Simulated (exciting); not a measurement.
Two BSE runs for the N K edge of Ca2NF, space group R-3m. Run A: exciting, all-electron LAPW+lo, LDA, exchange and screened direct term (singlet BSE), 3×3×3 shifted k points, 33 conduction bands, |G+q| up to 3 bohr⁻¹, full RPA screening with nempty = 58, Lorentzian half width 0.45 eV. Run B differs in one setting: k mesh, kernel cutoff, basis, band set, screening or width.

Energy from the Kohn–Sham onset, core level to the lowest empty state found on the meshes used; one zero for both, scaled to A's maximum:

```tsv
E (eV)	A	B
-5.5	0.01	0.04
-5.0	0.02	0.05
-4.5	0.02	0.06
-4.0	0.02	0.07
-3.5	0.03	0.08
-3.0	0.03	0.09
-2.5	0.04	0.11
-2.0	0.05	0.14
-1.5	0.07	0.18
-1.0	0.11	0.24
-0.5	0.21	0.32
0.0	0.41	0.43
0.5	0.71	0.55
1.0	0.92	0.65
1.5	0.98	0.71
2.0	1.00	0.74
2.5	0.95	0.74
3.0	0.86	0.72
3.5	0.80	0.70
4.0	0.76	0.67
4.5	0.82	0.63
5.0	0.74	0.58
5.5	0.48	0.50
6.0	0.34	0.44
6.5	0.34	0.40
7.0	0.31	0.37
7.5	0.35	0.36
8.0	0.35	0.36
8.5	0.39	0.35
9.0	0.38	0.34
9.5	0.33	0.32
10.0	0.31	0.30
10.5	0.27	0.29
11.0	0.25	0.27
11.5	0.27	0.26
12.0	0.26	0.25
12.5	0.25	0.24
13.0	0.25	0.23
13.5	0.20	0.21
14.0	0.17	0.20
14.5	0.16	0.18
15.0	0.14	0.17
15.5	0.14	0.17
16.0	0.14	0.17
16.5	0.12	0.17
17.0	0.15	0.17
17.5	0.18	0.18
18.0	0.19	0.20
18.5	0.19	0.21
19.0	0.23	0.23
19.5	0.25	0.25
20.0	0.31	0.27
20.5	0.38	0.28
21.0	0.36	0.29
```

Q: Which is the likeliest?

The half width (eV) from 0.45 to 1.35. Against run A the r.m.s. difference is 22 %. The highest maximum lies at 2.2 eV (0.75), against 1.9 eV (1.00). Only the width of each line changes; the area stays. A table step wider than the lines misses their tops. Other settings could leave a like mark; this is the change that was made.

Measured cost of this study's runs, whether or not they are used above (exciting, LDA, LAPW, Ca2NF, 4 atoms), on shared hosts:

| run | k-mesh | empty bands | hardware | runs | wall time |
| --- | --- | --- | --- | --- | --- |
| SCF | 4×4×4 | – | 2 MPI ranks of Arm Neoverse V1 | 2 | 36 to 38 s each |
| core-level BSE | 3×3×3 | 33 | 2 MPI ranks of Arm Neoverse V1 | 1 | 15 min |
| core-level BSE, from stored matrix elements | 3×3×3 | 33 | 2 threads of Arm Neoverse V1 | 1 | 9 s |

Each time is that of one step. Some steps read the files of earlier runs, which need not all be listed here.

[Banner, clock and machine lines of the logs are left out without a mark of their own.]

[Logs are printed without paths, hosts, clocks, repeated set-up lines and the standing remarks that a program may print on its own settings, such as how far it seeks lower states.]

[Hosts, paths, dates, database ids (printed as entryN), source tags and the programs' standing remarks are cut or masked in the printed files.]
